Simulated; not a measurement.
**ZrSe2 (P-3m1): a sound gap and some common mistakes**

A sound PBE run on ZrSe2 (P-3m1) is set beside faulty ones.

Program: an electronic-structure code. Level of theory: DFT, PBE, plane waves, PAW; PAW set soft_1. Results are calculated unless marked as measured.

## (1) Set-up

The structure is trigonal, space group P-3m1 (No. 164). The conventional cell has a = 3.766 Å, b = 3.766 Å, c = 6.150 Å, α = 90.00°, β = 90.00°, γ = 120.00°. Nearest to Zr lie 6 Se at 2.69 Å. Nearest to Se lie 3 Zr at 2.69 Å. Farther neighbours and most contacts between anions are not listed.

Geometry: measured lattice cell, ions relaxed with PBE; the structure entry is the Materials Project's. The runs that relaxed it are not among those shown.

## (2) The sound run: PBE bands

The cheap functional maps the bands first; the places of the edges decide which points the dearer methods must see.

input.yaml

```yaml
crystal:
  lattice:
    - [3.766, 0.0, 0.0]
    - [-1.883, 3.261452, 0.0]
    - [0.0, 0.0, 6.15]
  atoms:
    - { symbol: Zr, position: [0.0, 0.0, 0.0] }
    - { symbol: Se, position: [0.6666666667, 0.3333333333, 0.7419461872] }
    - { symbol: Se, position: [0.3333333333, 0.6666666667, 0.2580538128] }
kpoints:
  mp_grid: { grid: [12, 12, 4] }
  band_path:
    path:
      - [[0.0, 0.0, 0.0], [0.49999998, 3.0e-08, 0.0], [0.33333332, 0.33333337, 0.0], [0.0, 0.0, 0.0], [0.0, 0.0, 0.5], [0.49999998, 3.0e-08, 0.5], [0.33333332, 0.33333337, 0.5], [0.0, 0.0, 0.5]]
      - [[0.49999998, 3.0e-08, 0.5], [0.49999998, 3.0e-08, 0.0]]
      - [[0.33333332, 0.33333337, 0.5], [0.33333332, 0.33333337, 0.0]]
    npoints: 10
hamiltonian:
  xc: pbe
  pseudopotentials: { kind: paw, paw: { folder: soft_1 } }
scf:
  occupations: { method: fermi_dirac, width: 0.02 }
  n_extra_bands: 5
output:
  eigenvalues: true
  write_density: true
  write_potential: true
  elf: true
  volumetric_format: npy
```

Launch:

```
$ dft run input.yaml --threads 3 --pin off --max-ram 92160MiB --backend cuda --events-out ev --progress --plain --runs-dir out --devices 1 --max-vram 13GiB
```

Numbers of over 12 decimals in the logs are rounded to 6 here.

Log:

```text
scf.n_extra_bands = 5 over 22 filled bands (N_el = 44.0): the run solves 27 bands
GPUs: using 1 of 1 available (devices: 1).
Engine: dft, x86_64-unknown-linux-gnu
Pseudopotentials: kind: paw
Pseudopotential: Zr, paw, valence charge 12, recommended cutoff 420 eV (normal), soft_1/Zr.paw
Pseudopotential: Se, paw, valence charge 16, recommended cutoff 420 eV (normal), soft_1/Se.paw
Functional definition: PBE
  parameter kappa = 0.804
  parameter beta = 0.066725
  exchange = pbe_x(kappa = kappa, mu = beta*pi^2/3)
  correlation = pbe_c(beta = beta)
device memory: the entry about to start is reckoned to put 2.9 GiB on a device that reports 57.4 GiB free (of which the cap on the GPU budget leaves the run 13.0 GiB)
GPU FFT provider: cuFFT
GPU libraries: cuBLAS 13.8.2, cuFFT 12.4.0, cuSOLVER 12.3.4
Crystal: 3 atoms, lattice volume = 75.538 Å³
Basis set: ecut = 420 eV, 1473 PW (Γ)
Bands: 27, of which v1, the nominal top of the filled ones, is band 22 counted from 1 (21 counted from 0)
Symmetry: 12 space group operations
Space group: P-3m1 (ITA 164), of the structure as read, at distance tolerance 4.2e-5 Å
k-points: 69 of 576
Non-local potential: Zr, projectors of the file, l = 0: 3, l = 1: 2, l = 2: 2, l = 3: 1
Non-local potential: Se, projectors of the file, l = 0: 2, l = 1: 2, l = 2: 3, l = 3: 1
PAW form: soft (Blöchl's): semilocal exchange-correlation on the pseudo side does not see the compensation charge
PAW one-centre angular grid: Zr, 590 points (default); XC on 64 Gauss nodes
PAW one-centre angular grid: Se, 590 points (default); XC on 64 Gauss nodes
Initial density: superposition of atomic densities (chi_scale 0.1, normalization cell, long waves kept (reshape's long-wave potential 0.07 eV rms))
Initial wavefunctions: pseudopotential atomic-orbital guess
GPU buffer pool allocated for 32805 grid points (all kernels)
GPU transforms: local potential and band sums: pruned to the plane-wave sphere, on 25×25×45
Functional: x = pbe(κ = 0.804, μ = 0.219515), c = pbe(β = 0.066725)
SCF iter   1: F=—  HF=-15129.222826 eV  |F-HF|=—  |Δ(HF+E_count)|=         —  Δρ=8.57e-2  dr2=2.23e1  ethr=3.10e-3  ⟨swp⟩=6.1  Hψ=7774  notcnv=0
preconditioner: auto → LDOS  [metal: Δε(μ)=0.049 eV  Ē_g=7.000 eV  σ=0.020 eV  W_gap=0.47  n_scr=22 (ndim 8)  ℏωp=17.1 eV  f_vac=0.019  D(μ)=2.28/eV (n_scr^D=22)  β→1.0]
SCF iter   2: F=—  HF=-15126.657690 eV  |F-HF|=—  |Δ(HF+E_count)|=    2.57e0  Δρ=4.27e-2  dr2=2.97e0  ethr=3.10e-3  ⟨swp⟩=4.0  Hψ=4537  notcnv=0
preconditioner: auto → Resta (q_TF=auto, 2.493 Å⁻¹)  ε∞=5.2  [insulator: Δε(μ)=0.447 eV  Ē_g=8.299 eV  σ=0.020 eV  W_gap=1.00  n_scr=22 (ndim 8)  ℏωp=17.1 eV  f_vac=0.051  D(μ)=0.00/eV (n_scr^D=0)  ε∞_Penn≈5.2  β→0.5]
SCF iter   3: F=—  HF=-15126.110230 eV  |F-HF|=—  |Δ(HF+E_count)|=   5.47e-1  Δρ=1.36e-2  dr2=2.06e-1  ethr=3.10e-3  ⟨swp⟩=2.6  Hψ=3161  notcnv=0  defer=23
SCF iter   4: F=—  HF=-15126.081670 eV  |F-HF|=—  |Δ(HF+E_count)|=   2.86e-2  Δρ=3.41e-3  dr2=1.73e-2  ethr=4.68e-4  ⟨swp⟩=2.2  Hψ=2590  notcnv=0  defer=23
SCF iter   5: F=—  HF=-15126.081395 eV  |F-HF|=—  |Δ(HF+E_count)|=   2.74e-4  Δρ=1.12e-3  dr2=2.70e-3  ethr=3.93e-5  ⟨swp⟩=2.0  Hψ=2699  notcnv=0  defer=23
SCF iter   6: F=—  HF=-15126.081174 eV  |F-HF|=—  |Δ(HF+E_count)|=   2.21e-4  Δρ=4.27e-4  dr2=2.21e-4  ethr=6.13e-6  ⟨swp⟩=2.0  Hψ=3611  notcnv=0  defer=23
SCF iter   7: F=—  HF=-15126.081191 eV  |F-HF|=—  |Δ(HF+E_count)|=   1.69e-5  Δρ=1.48e-4  dr2=1.63e-5  ethr=5.03e-7  ⟨swp⟩=2.0  Hψ=3289  notcnv=0  defer=23
SCF iter   8: F=—  HF=-15126.081212 eV  |F-HF|=—  |Δ(HF+E_count)|=   2.06e-5  Δρ=3.24e-5  dr2=1.41e-6  ethr=3.70e-8  ⟨swp⟩=2.0  Hψ=2681  notcnv=0  defer=23
SCF iter   9: F=-15126.081213 eV  HF=-15126.081213 eV  |F-HF|=1.66e-7  |Δ(HF+E_count)|=   1.22e-6  Δρ=9.63e-6  dr2=9.30e-8  ethr=2.27e-10  ⟨swp⟩=3.8  Hψ=6571  notcnv=0
SCF 1 converged in 9 iterations: F = -15126.081213 eV  dr2 = 9.30e-8
[...]
device memory: the entry about to start is reckoned to put 2.5 GiB on a device that reports 62.3 GiB free (of which the cap on the GPU budget leaves the run 13.0 GiB)
NSCF: frozen V_eff on 93 k-points, pencils in batches of 32, up to order 120
SCF converged after 9 iterations
Free energy (F): -15126.081213 eV
Harris-Foulkes:  -15126.081213 eV  (|F-HF|=1.66e-7)
Internal energy: -15126.081198 eV  (E = F + TS)
E sigma→0 (E₀):  -15126.081206 eV
Entropy (-TS):   -0.000015 eV (-0.005 meV/atom)
Fermi energy:    8.936970 eV
--- Per-component energies (eV) ---
  E_band       = -895.319212
  E_kinetic    = 537.487845
  E_local      = -6182.247009  (includes V_loc(G=0)·N_el)
  E_nonlocal   = -636.085534
  E_hartree    = 3110.094337
  E_xc         = -326.050581
  E_vxc        = -364.988272  (∫ρ·V_xc dr)
  E_paw        = -7223.337732  (= ΣΔE_a)
  E_vpaw       = -469.675834  (= ΣTr[D̂ρ^β])
  E_aug_tail   = -0.000795  (compensation charges beyond the density's cutoff)
  E_ewald      = -4405.941730
  E_smearing   = -0.000015  (= −TS)
  E_closure    = 0.000000  (closes the sum)
  Σ components = -15126.081213   (vs F -15126.081213, Δ=0.00e0)
--- Band table (eV; the first three rows and the last of 69) ---
  k-point 0: bands = [... 18 lower, 6.1822, 8.7973, 8.7973, 8.8305, 9.8749, 9.8749, 10.2344, 12.9728, ... 1 higher]
  k-point 1: bands = [... 18 lower, 6.2116, 7.7224, 8.6916, 8.6916, 9.8594, 9.8594, 10.5700, 13.1942, ... 1 higher]
  k-point 2: bands = [... 18 lower, 6.2426, 6.5557, 8.5897, 8.5897, 9.8432, 9.8432, 10.6851, 13.4291, ... 1 higher]
  k-point 68: bands = [... 18 lower, 5.4583, 6.2992, 6.7425, 6.7425, 10.6630, 10.9274, 10.9274, 13.7342, ... 1 higher]
```

Wall time 7 s (1 × NVIDIA H100 80GB HBM3 (shared by 6 runs) with 3 threads of AMD EPYC 7R13 (Zen 3), shared host); peak memory 0.94 GiB.

Numbers from this step:

- filled bands: 22
- gap: 0.2121 eV
- valence top at: Γ
- conduction bottom at: L
- least direct gap: 1.044 eV

The gap is indirect, with the least direct gap 0.83 eV higher.

## (3) Faulty input 1

input.yaml, the sections that differ from step 2:

```yaml
kpoints:
  mp_grid: { grid: [12, 12, 4] }
  band_path:
    path:
      - [0.0, 0.0, 0.0]
      - [0.49999998, 3.0e-08, 0.0]
      - [0.33333332, 0.33333337, 0.0]
      - [0.0, 0.0, 0.5]
      - [0.49999998, 3.0e-08, 0.5]
      - [0.33333332, 0.33333337, 0.5]
    npoints: 1
scf:
  occupations: { method: fermi_dirac, width: 0.05 }
  n_extra_bands: 5
  max_iter: 60
total_charge: 1
# crystal, hamiltonian, output: as in step 2
```

Log:

```text
[...]
GPUs: using 1 of 1 available (devices: 1).
[...]
GPU FFT provider: cuFFT
GPU libraries: cuBLAS 13.8.2, cuFFT 12.4.0, cuSOLVER 12.3.4
Crystal: 3 atoms, lattice volume = 75.538 Å³
Basis set: ecut = 420 eV, 1473 PW (Γ)
Bands: 27, of which v1, the nominal top of the filled ones, is band 22 counted from 1 (21 counted from 0)
[... 1 set-up line left out ...]
[...]
k-points: 69 of 576
[...]
GPU buffer pool allocated for 32805 grid points (all kernels)
[...]
SCF iter   1: F=—  HF=-15138.387845 eV  |F-HF|=—  |Δ(HF+E_count)|=         —  Δρ=1.03e-1  dr2=2.52e1  ethr=3.10e-3  ⟨swp⟩=6.1  Hψ=7707  notcnv=0
[...]
SCF iter   9: F=-15134.155274 eV  HF=-15134.155274 eV  |F-HF|=6.91e-10  |Δ(HF+E_count)|=   2.04e-7  Δρ=4.57e-6  dr2=1.97e-8  ethr=2.33e-10  ⟨swp⟩=8.8  Hψ=6335  notcnv=0
SCF 1 converged in 9 iterations: F = -15134.155274 eV  dr2 = 1.97e-8
[...]
NSCF: frozen V_eff on 6 k-points
SCF converged after 9 iterations
Free energy (F): -15134.155274 eV
[...]
Internal energy: -15134.135052 eV  (E = F + TS)
E sigma→0 (E₀):  -15134.145163 eV
Entropy (-TS):   -0.020223 eV (-6.741 meV/atom)
Fermi energy:    7.683792 eV
[...]
--- Band table (eV; the first three rows and the last of 69) ---
  k-point 0: bands = [... 18 lower, 6.1012, 8.6511, 8.6511, 8.6663, 9.9178, 9.9178, 10.2979, 12.9329, ... 1 higher]
  k-point 1: bands = [... 18 lower, 6.1296, 7.6535, 8.5529, 8.5529, 9.9040, 9.9040, 10.5946, 13.1358, ... 1 higher]
  k-point 2: bands = [... 18 lower, 6.1595, 6.5599, 8.4577, 8.4577, 9.8897, 9.8897, 10.7111, 13.3495, ... 1 higher]
  k-point 68: bands = [... 18 lower, 5.4495, 6.3278, 6.6478, 6.6478, 10.6975, 10.9694, 10.9694, 13.6826, ... 1 higher]
```

Run time: 5.3 s. Hardware: 1 × NVIDIA H100 80GB HBM3 (shared by 6 runs) with 3 threads; peak memory 0.93 GiB; 7.1 s of CPU time.

It printed:

```
Fermi energy : 7.684 eV
```

Question: What is wrong here?

The run ended normally, though the input holds a fault or crude settings.

The fault: a charged cell. The added or removed charge fills or empties states, and the cell is no longer the neutral crystal; it is another system.

## (4) Faulty input 2

input.yaml: that of step 3 with these lines changed.

```diff
@@ -24,5 +24,4 @@
 scf:
-  occupations: { method: fermi_dirac, width: 0.05 }
-  n_extra_bands: 5
-  max_iter: 60
+  occupations: { method: fermi_dirac, width: 1.0 }
+  n_extra_bands: 14
 output:
@@ -33,2 +32 @@
   volumetric_format: npy
-total_charge: 1
```

Log:

```text
[...]
GPUs: using 1 of 1 available (devices: 1).
[...]
GPU FFT provider: cuFFT
GPU libraries: cuBLAS 13.8.2, cuFFT 12.4.0, cuSOLVER 12.3.4
Crystal: 3 atoms, lattice volume = 75.538 Å³
Basis set: ecut = 420 eV, 1473 PW (Γ)
Bands: 36, of which v1, the nominal top of the filled ones, is band 22 counted from 1 (21 counted from 0)
[... 1 set-up line left out ...]
[...]
k-points: 69 of 576
[...]
GPU buffer pool allocated for 32805 grid points (all kernels)
[...]
SCF iter   1: F=—  HF=-15133.017321 eV  |F-HF|=—  |Δ(HF+E_count)|=         —  Δρ=1.04e-1  dr2=3.20e1  ethr=3.10e-3  ⟨swp⟩=6.3  Hψ=10758  notcnv=0
[...]
SCF iter   8: F=-15128.310163 eV  HF=-15128.310163 eV  |F-HF|=2.26e-8  |Δ(HF+E_count)|=   2.62e-7  Δρ=4.54e-6  dr2=3.23e-8  ethr=2.27e-10  ⟨swp⟩=5.4  Hψ=9194  notcnv=0
SCF 1 converged in 8 iterations: F = -15128.310163 eV  dr2 = 3.23e-8
[...]
SCF converged after 8 iterations
Free energy (F): -15128.310163 eV
[...]
Internal energy: -15122.847760 eV  (E = F + TS)
E sigma→0 (E₀):  -15125.578962 eV
Entropy (-TS):   -5.462403 eV (-1820.801 meV/atom)
Fermi energy:    9.118097 eV
[...]
--- Band table (eV; the first three rows and the last of 69) ---
  k-point 0: bands = [... 18 lower, 6.2718, 8.6337, 8.6337, 8.6472, 10.3378, 10.3378, 10.5970, 13.1754, ... 10 higher]
  k-point 1: bands = [... 18 lower, 6.3065, 7.5860, 8.5264, 8.5264, 10.3184, 10.3184, 10.8927, 13.4062, ... 10 higher]
  k-point 2: bands = [... 18 lower, 6.3435, 6.3763, 8.4215, 8.4215, 10.2986, 10.2986, 10.9993, 13.6548, ... 10 higher]
  k-point 68: bands = [... 18 lower, 5.4290, 6.1868, 6.7255, 6.7255, 11.1403, 11.2816, 11.2816, 14.0913, ... 10 higher]
```

Elapsed: 8.1 s, on 1 × NVIDIA H100 80GB HBM3 (shared by 6 runs) with 3 threads; peak memory 0.96 GiB; 9.3 s of CPU time.

It printed:

| Property | Result |
| --- | --- |
| Fermi energy | 9.118 eV |
| gap | 0.7025 eV |
| least direct gap | 1.636 eV |

**Question.** What is wrong here?

The run ended normally, though the input holds a fault or crude settings.

The fault: smearing of electronvolts. Such a width moves electrons across the gap and changes the density. The gap by band count reads 0.70 eV against 0.21 eV.

## (5) Faulty input 3

input.yaml: that of step 4 with these lines changed.

```diff
@@ -24,4 +24,5 @@
 scf:
-  occupations: { method: fermi_dirac, width: 1.0 }
-  n_extra_bands: 14
+  occupations: { method: fermi_dirac, width: 0.02 }
+  n_extra_bands: 5
+  max_iter: 60
 output:
@@ -32 +33,3 @@
   volumetric_format: npy
+basis:
+  ecutwfc: 60
```

Log:

```text
Warning: basis.ecutwfc = 60 eV is below the records' recommended 420 eV, and the density's cutoff is lower with it unless basis.ecutrho_ratio is high enough to keep the records' density cutoff: compare with a run at a higher cutoff
Warning: basis.ecutrho_ratio 4 (ecutrho = 240 eV, dense FFT grid 10×10×16): the grid does not resolve the core-correction charge of Zr (measure 0.52 e/Å^2.5), Se (0.41); warned from 0.08. The energy and each atom's force then go with where the atoms sit on the grid: [figures from the program's tests cut] If this deck is also warned that a cutoff or its ratio is below what is recommended, mend that before anything bel [...]
[...]
GPUs: using 1 of 1 available (devices: 1).
[...]
GPU FFT provider: cuFFT
GPU libraries: cuBLAS 13.8.2, cuFFT 12.4.0, cuSOLVER 12.3.4
Crystal: 3 atoms, lattice volume = 75.538 Å³
Basis set: ecut = 60 eV, 85 PW (Γ)
Bands: 27, of which v1, the nominal top of the filled ones, is band 22 counted from 1 (21 counted from 0)
[... 1 set-up line left out ...]
[...]
k-points: 69 of 576
[...]
GPU buffer pool allocated for 1600 grid points (all kernels)
GPU transforms: local potential and band sums: the whole-box path, slower on large boxes, on 9×9×15 (no pruned transform is built for box sides of 9 points)
[...]
SCF iter   1: F=—  HF=-13996.137873 eV  |F-HF|=—  |Δ(HF+E_count)|=         —  Δρ=1.78e0  dr2=1.56e3  ethr=3.10e-3  ⟨swp⟩=7.8  Hψ=13070  notcnv=0
[...]
SCF iter   9: F=-12768.015412 eV  HF=-12768.015412 eV  |F-HF|=3.48e-9  |Δ(HF+E_count)|=   2.91e-6  Δρ=1.42e-6  dr2=4.40e-9  ethr=2.27e-10  ⟨swp⟩=5.9  Hψ=6732  notcnv=0
SCF 1 converged in 9 iterations: F = -12768.015412 eV  dr2 = 4.40e-9
[...]
SCF converged after 9 iterations
Free energy (F): -12768.015412 eV
[...]
Internal energy: -12768.013004 eV  (E = F + TS)
E sigma→0 (E₀):  -12768.014208 eV
Entropy (-TS):   -0.002409 eV (-0.803 meV/atom)
Fermi energy:    13.258835 eV
[...]
--- Band table (eV; the first three rows and the last of 69) ---
  k-point 0: bands = [... 18 lower, -10.8096, -10.5745, 10.0347, 10.3856, 10.3856, 13.5911, 13.5911, 14.3593, ... 1 higher]
  k-point 1: bands = [... 18 lower, -7.1980, -7.1980, 7.2088, 7.2088, 9.9600, 13.6356, 14.0786, 14.0786, ... 1 higher]
  k-point 2: bands = [... 18 lower, 1.0944, 1.0944, 10.1662, 10.1662, 11.5804, 14.2719, 14.9832, 14.9832, ... 1 higher]
  k-point 68: bands = [... 18 lower, 3.1859, 3.1859, 3.2179, 3.5331, 14.9780, 14.9780, 16.3687, 16.3687, ... 1 higher]
```

It took 8 s on 1 × NVIDIA H100 80GB HBM3 (shared by 6 runs) with 3 threads; peak memory 0.9 GiB; 7.7 s of CPU time.

It printed:

| Property | Result |
| --- | --- |
| Fermi energy | 13.26 eV |
| gap | -8.038 eV |
| least direct gap | 0 eV |

**Question.** What is the fault?

The run ended normally, though the input holds a fault or crude settings.

The fault: cutoff far too low. The basis can't hold the pseudo-orbitals, so levels and energy are far off. The gap by band count reads -8.04 eV (the bands overlap) against 0.21 eV.

## (6) Faulty input 4

input.yaml, the sections that differ from step 5:

```yaml
kpoints:
  mp_grid: { grid: [1, 1, 1] }
scf:
  occupations: { method: fermi_dirac, width: 0.02 }
  n_extra_bands: 5
output:
  eigenvalues: true
# crystal, hamiltonian: as in step 5
# basis: removed
```

Log:

```text
[...]
GPUs: using 1 of 1 available (devices: 1).
[...]
GPU FFT provider: cuFFT
GPU libraries: cuBLAS 13.8.2, cuFFT 12.4.0, cuSOLVER 12.3.4
Crystal: 3 atoms, lattice volume = 75.538 Å³
Basis set: ecut = 420 eV, 1473 PW (Γ)
Bands: 27, of which v1, the nominal top of the filled ones, is band 22 counted from 1 (21 counted from 0)
[... 1 set-up line left out ...]
[...]
k-points: 1
[...]
GPU buffer pool allocated for 32805 grid points (all kernels)
[...]
SCF iter   1: F=—  HF=-15122.934005 eV  |F-HF|=—  |Δ(HF+E_count)|=         —  Δρ=1.82e-1  dr2=9.12e1  ethr=3.10e-3  ⟨swp⟩=6.0  Hψ=120  notcnv=0
[...]
SCF iter  15: F=-15116.138055 eV  HF=-15116.138055 eV  |F-HF|=2.34e-9  |Δ(HF+E_count)|=   3.35e-8  Δρ=1.64e-6  dr2=2.76e-9  ethr=3.88e-11  ⟨swp⟩=1.0  Hψ=81  notcnv=0
SCF 1 converged in 15 iterations: F = -15116.138055 eV  dr2 = 2.76e-9
[...]
SCF converged after 15 iterations
Free energy (F): -15116.138055 eV
[...]
Internal energy: -15116.137833 eV  (E = F + TS)
E sigma→0 (E₀):  -15116.137944 eV
Entropy (-TS):   -0.000222 eV (-0.074 meV/atom)
Fermi energy:    10.006587 eV
[...]
--- Band table (eV) ---
  k-point 0: bands = [... 18 lower, 6.8192, 9.5080, 9.5080, 9.8438, 10.1834, 10.1834, 10.2679, 13.3823, ... 1 higher]
```

Elapsed: 4.3 s, on 1 × NVIDIA H100 80GB HBM3 (shared by 6 runs) with 3 threads; peak memory 0.83 GiB.

It printed:

* Fermi energy: 10.01 eV
* gap: 0.3395 eV
* least direct gap: 0.3395 eV

Q: What is wrong here?

The run ended normally, though the input holds a fault or crude settings.

The fault: gap read at the zone centre alone. One k point gives a poor density, and only the levels at Γ. The gap by band count reads 0.34 eV against 0.21 eV.

## (7) Results

```
sound run                         : gap 0.21 eV
a charged cell                    : converged
smearing of electronvolts         : converged, gap 0.70 eV
cutoff far too low                : converged, gap -8.04 eV
gap read at the zone centre alone : converged, gap 0.34 eV
```

**Reading.** 3 of the 4 faulty inputs ran to the end and printed a gap: a normal exit is no proof of a sound input, and warnings, forces and pressure in the log are worth a look.

[Paths, hosts, dates, memory and timing lines, banners, echoed tables and standing remarks are left out of the program output.]

[Logs are printed without paths, hosts, clocks, repeated set-up lines and the standing remarks that a program may print on its own settings, such as how far it seeks lower states.]

[Runs of the session that timed out or met a known fault of the program may be left out.]

[Cells called generated may have been cut or substituted from an entry of the Crystallography Open Database or the Materials Project.]

[Hosts, paths, dates, database ids (printed as entryN), source tags and the programs' standing remarks are cut or masked in the printed files.]
